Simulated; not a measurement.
# Mg2Ge (Fm-3m): band gap by G0W0 on PBE, part 2 of 2

How far does one-shot GW move the PBE gap of Mg2Ge (Fm-3m)?

PBE, then G0W0 on it, plane waves, PAW. Known limits of the many-body steps: finite bands, screening cutoff and k mesh; no spin-orbit coupling in G0W0; large ε∞ on the G0W0 mesh.

So far. Step 2 (Bands along the symmetry lines): Over mesh and path the gap is 0.139 eV, from k = Γ to k = (0.500, 0.000, 0.500). The least direct gap found is 1.057 eV, at k = Γ. Step 3 (One-shot GW): Over 6 of 8 irreducible mesh points the G0W0 gap is 0.519 eV, from k = Γ to k = (0.000, -0.500, -0.500). The PBE gap of this run on the mesh is 0.106 eV. The two states that bound the G0W0 gap lie that far apart at the start, so the correction of the gap is 0.519 − 0.106 = +0.413 eV.

The database entry behind the starting cell differs from later determinations by our own check (0.1 to 0.3 % short, probably kX units), so it need not match the best structure at ambient conditions.

In doubt: masses and optical values from hybrid runs of this build are listed as unsure (in some of the runs), which bears on the screening that GW takes from such a start.

## Step 4: Spin-orbit coupling

This run has two-component orbitals with spin-orbit coupling.

This step: DFT, PBE with spin-orbit coupling, plane waves, PAW; PAW set soft_1.

input.yaml reads:

```yaml
crystal:
  lattice:
    - [0.0, 3.189, 3.189]
    - [3.189, 0.0, 3.189]
    - [3.189, 3.189, 0.0]
  atoms:
    - { symbol: Mg, position: [0.25, 0.25, 0.25] }
    - { symbol: Mg, position: [0.75, 0.75, 0.75] }
    - { symbol: Ge, position: [0.0, 0.0, 0.0] }
kpoints:
  mp_grid: { grid: [6, 6, 6] }
  band_path:
    path:
      - [0.0, 0.0, 0.0]
      - [0.5, 0.0, 0.5]
      - [0.625, 0.25, 0.625]
      - [0.375, 0.375, 0.75]
      - [0.5, 0.5, 0.5]
      - [0.5, 0.25, 0.75]
    npoints: 1
hamiltonian:
  xc: pbe
  pseudopotentials: { kind: paw_fr, paw: { folder: soft_1 } }
scf:
  occupations: { method: fermi_dirac, width: 0.02 }
  n_extra_bands: 10
magnetization:
  noncollinear: true
  spin_orbit: true
output:
  eigenvalues: true
```

The run is started by

```sh
> dft run input.yaml --threads 24 --pin off --max-ram 82944MiB --backend cuda --events-out ev --progress --plain --runs-dir out --devices 1 --max-vram 78GiB
```

Numbers of over 12 decimals in the logs are rounded to 6 here.

Log:

```text
[...]
GPUs: using 1 of 1 available (devices: 1).
[...]
non-collinear run that drives no moment, with spin-orbit: no starting moment large enough to seed its density (crystal.atoms[].spin), no starting occupations that ask for one, no magnetisation constraint and no magnetic field, so the semilocal B_xc is pinned to zero
[...]
GPU FFT provider: cuFFT
GPU libraries: cuBLAS 13.8.1, cuFFT 12.4.0, cuSOLVER 12.3.2
[...]
Crystal: 3 atoms, lattice volume = 64.862 Å³
Basis set: ecut = 420 eV, 1243 PW (Γ)
Bands: 44, of which v1, the nominal top of the filled ones, is band 34 counted from 1 (33 counted from 0)
Symmetry: 48 space group operations + 48 with time reversal
[...]
k-points: 16 of 216
Projection manifold: j_resolved (fully-relativistic pseudo-atomic orbitals)
[...]
GPU buffer pool allocated for 32768 grid points (all kernels)
[...]
SCF iter   1: F=—  HF=-8143.615565 eV  |F-HF|=—  |Δ(HF+E_count)|=         —  Δρ=3.28e-2  dr2=5.64e-1  dr2_m=0.00e0 (ungated)  ethr=3.10e-3  |M|=0.00e0 ∫|m|=0.00e0 μB  |m|>n=0.0e0 m-floor=0.0e0 τ_xc=0.0e0  β_m=0.30  ⟨swp⟩=9.3  Hψ=1870  notcnv=0
[...]
SCF iter   7: F=-8143.572728 eV  HF=-8143.572728 eV  |F-HF|=1.22e-7  |Δ(HF+E_count)|=   3.80e-7  Δρ=1.03e-5  dr2=6.10e-8  dr2_m=0.00e0 (ungated)  ethr=2.94e-10  |M|=0.00e0 ∫|m|=0.00e0 μB  |m|>n=0.0e0 m-floor=0.0e0 τ_xc=0.0e0  ⟨swp⟩=8.7  Hψ=1287  notcnv=0
SCF 1 converged in 7 iterations: F = -8143.572728 eV  dr2 = 6.10e-8
[...]
SCF converged after 7 iterations
Magnetization: |M| = 0.0000 μB,  M = (+0.0000, +0.0000, +0.0000) μB
Absolute magnetization: 0.0000 μB (∫|m|)
  site 0: m = (+0.0000, +0.0000, +0.0000) μB, |m| = 0.0000 μB  (R = 1.14 Å)
  site 1: m = (+0.0000, +0.0000, +0.0000) μB, |m| = 0.0000 μB  (R = 1.14 Å)
  site 2: m = (+0.0000, +0.0000, +0.0000) μB, |m| = 0.0000 μB  (R = 1.14 Å)
Free energy (F): -8143.572728 eV
[...]
Internal energy: -8143.572377 eV  (E = F + TS)
E sigma→0 (E₀):  -8143.572553 eV
Entropy (-TS):   -0.000350 eV (-0.117 meV/atom)
Fermi energy:    6.991111 eV
[...]
--- Band table (eV; the first three rows and the last of 16) ---
  k-point 0: bands = [... 30 lower, 6.9578, 6.9578, 6.9578, 6.9578, 7.9523, 7.9523, 9.7084, 9.7084, ... 6 higher]
  k-point 1: bands = [... 30 lower, 6.5821, 6.5821, 6.7006, 6.7006, 8.5228, 8.5228, 10.1158, 10.1158, ... 6 higher]
  k-point 2: bands = [... 30 lower, 6.2349, 6.2349, 6.3476, 6.3476, 8.0964, 8.0964, 9.9259, 9.9259, ... 6 higher]
  k-point 15: bands = [... 30 lower, 3.8326, 3.8326, 4.3213, 4.3213, 8.6191, 8.6191, 9.1939, 9.1939, ... 6 higher]
```

The job ended after 2.3 s (1 × NVIDIA GB200 (shared by 2 runs) with 24 threads of Arm Neoverse V2, shared host; peak memory 1.1 GiB).

This step gave:

| Property | Result |
| --- | --- |
| gap | 0.07594 eV |
| valence top at | Γ |
| conduction bottom at | X |
| least direct gap | 0.9945 eV |

Over mesh and listed points the gap is 0.076 eV, from k = Γ to k = (0.500, 0.000, 0.500). The least direct gap found is 0.994 eV, at k = Γ. A gap this narrow can be one between bands that have crossed; their order was not checked. It is no wider than five times the smearing of 0.02 eV. PBE+SOC against PBE: 0.076 − 0.139 = −0.063 eV, with the same mesh, set of files (read in its fully relativistic form for the spin-orbit run) and cutoff, and both edges at the same k points. The spin-orbit run sees mesh and listed points alone, so its gap is an upper bound: the coupling can move an edge off these points, and the change over the zone, its sign included where it is small, is not known. The order of the bands was not checked, so with a gap cut this far they may have crossed.

## Step 5: Side by side

Each gap is the least one over the points named; times are wall times on shared hosts, not benchmarks. A G0W0 time includes the run's own self-consistent start. Runs with listed points see these and the mesh alone, so an edge that moves elsewhere is missed. Rows marked * are further runs, not shown as steps, whose inputs differ from the G0W0 step on the same start in the columns given; solver thresholds can differ too. Symmetry makes (0.500, 0.000, 0.500) and (0.000, -0.500, -0.500) one point.

| level | mesh | files, cutoff | bands summed, screening | points | gap (eV) | valence top | conduction bottom | least direct gap (eV) | time |
| --- | --- | --- | --- | --- | --- | --- | --- | --- | --- |
| PBE | 6×6×6 | soft_1 PAW, 420 eV | - | mesh and path | 0.139 | Γ | (0.500, 0.000, 0.500) | 1.057 | 1.3 s |
| PBE+SOC | 6×6×6 | soft_1 PAW, 420 eV | - | mesh and listed points | 0.076 | Γ | (0.500, 0.000, 0.500) | 0.994 | 2.3 s |
| G0W0@PBE* | 4×4×4 | soft_1 PAW, 420 eV | 85, 60 eV | 6 of 8 irreducible mesh points | 0.289 | Γ | (0.000, -0.500, -0.500) | 1.663 | 2.4 s |
| G0W0@PBE* | 4×4×4 | soft_1 PAW, 420 eV | 210, 120 eV | 6 of 8 irreducible mesh points | 0.456 | Γ | (0.000, -0.500, -0.500) | 1.665 | 2.6 s |
| G0W0@PBE | 4×4×4 | soft_1 PAW, 420 eV | 433, 200 eV | 6 of 8 irreducible mesh points | 0.519 | Γ | (0.000, -0.500, -0.500) | 1.604 | 3.9 s |
| G0W0@PBE* | 4×4×4 | soft_1 PAW, 420 eV | 210, 120 eV, plasmon pole | 6 of 8 irreducible mesh points | 0.430 | Γ | (0.000, -0.500, -0.500) | 1.698 | 3.2 s |

## Step 6: What came out

| Item | Value |
| --- | --- |
| PBE gap over mesh and path | 0.139 eV, from k = Γ to k = (0.500, 0.000, 0.500) |
| G0W0@PBE gap over 6 of 8 irreducible mesh points | 0.519 eV, from k = Γ to k = (0.000, -0.500, -0.500) |
| PBE+SOC gap over mesh and listed points | 0.076 eV |
| estimated limit in bands and cutoff, on this mesh | 0.578 eV |
| GW settings | 4×4×4 mesh, 416 empty bands, screening to 200 eV, PAW set soft_1 files |
| known limits | finite bands, screening cutoff and k mesh; no spin-orbit coupling in G0W0; large ε∞ on the G0W0 mesh |

**Reading.** Over 6 of 8 irreducible mesh points the G0W0 gap is 0.519 eV, from k = Γ to k = (0.000, -0.500, -0.500). The PBE gap of this run on the mesh is 0.106 eV. The two states that bound the G0W0 gap lie that far apart at the start, so the correction of the gap is 0.519 − 0.106 = +0.413 eV. The valence state moves by 6.338 − 6.937 = −0.599 eV and the conduction state by 6.856 − 7.043 = −0.187 eV, on the run's own scale; with 85 bands the edge states move by −0.227 and −0.043 eV, so the split between the edges depends on the bands and cutoff. Both edges that PBE shows over mesh and path lie at k points where levels were corrected. Levels at other points were not corrected, so a lower G0W0 gap elsewhere in the zone is not ruled out. From 85 bands and 60 eV to 433 bands and 200 eV the gap moves by 0.519 − 0.289 = +0.230 eV (rung by rung 0.289, 0.456, 0.519 eV); bands and screening cutoff rise together, so their parts are not told apart. A line in one over the bands through the two highest rungs gives 0.519 + (0.519 − 0.456) × 210 / (433 − 210) = 0.578 eV, and through the pair below 0.456 + (0.456 − 0.289) × 85 / (210 − 85) = 0.570 eV. The two agree within 0.03 eV and the same two states bound the gap in each rung, so 0.578 eV is taken as an estimate of the limit on this mesh. With the plasmon pole model in place of the contour deformation model and all else as in the G0W0@PBE row with 210 bands, the gap differs by 0.430 − 0.456 = −0.026 eV. G0W0 on other starts in this series, not shown as steps and not all at these settings: 0.636 eV on HSE06 (4×4×4, soft_1 PAW, 210 bands, 120 eV) and 0.783 eV on PBE0 (4×4×4, soft_1 PAW, 210 bands, 120 eV). PBE+SOC against PBE: 0.076 − 0.139 = −0.063 eV, with the same mesh, set of files (read in its fully relativistic form for the spin-orbit run) and cutoff, and both edges at the same k points. The spin-orbit run sees mesh and listed points alone, so its gap is an upper bound: the coupling can move an edge off these points, and the change over the zone, its sign included where it is small, is not known. The order of the bands was not checked, so with a gap cut this far they may have crossed. What spin-orbit coupling does to the G0W0 levels was not computed, so no sum with the G0W0 gap is formed. The G0W0 runs are scalar-relativistic. The largest eigenvalue of the RPA ε∞ is large: 38 in G0W0@PBE (4×4×4, 433 bands), 38 in G0W0@PBE (4×4×4, 85 bands), 38 in G0W0@PBE (4×4×4, 210 bands) and 38 in G0W0@PBE (4×4×4, 210 bands). A perturbation-theory run of this series on PBE, not shown as a step (6×6×6 (response on 512 points) mesh, soft_1 PAW), gives 16.4, so a mesh with so large a value overstates the long-range screening, which bears on the G0W0 gap by an amount not known here. No pair of G0W0 runs that differ in the mesh alone is shown (4×4×4 is a supercell whose nearest images lie 18 Å apart), so the error from the mesh is not known here. G0W0@PBE runs of this series with other atomic data on the same mesh, not shown as steps, give 0.459 eV (hard PAW, 820 eV, 210 bands, screening to 120 eV; the table's row with the same empty bands and screening cutoff has 0.456 eV); where bands and cutoffs differ too, the part of the files is not isolated.

[Paths, hosts, dates, memory and timing lines, banners, echoed tables and standing remarks are left out of the program output.]

[Logs are printed without paths, hosts, clocks, repeated set-up lines and the standing remarks that a program may print on its own settings, such as how far it seeks lower states.]

[Runs of the session that timed out or met a known fault of the program may be left out.]

[Cells called generated may have been cut or substituted from an entry of the Crystallography Open Database or the Materials Project.]

[Hosts, paths, dates, database ids (printed as entryN), source tags and the programs' standing remarks are cut or masked in the printed files.]

[Where an RPA ε∞ is given, it is that of the G0W0 mesh and is not shown converged in it. Names of k-points follow the symmetry that the program found, which can be lower than the space group named. Band edges on a path are those of the sampled points; other points can move an edge, and change direct to indirect where valleys lie close.]

[Hybrid gaps are those of their k-mesh and are not shown converged in it.]
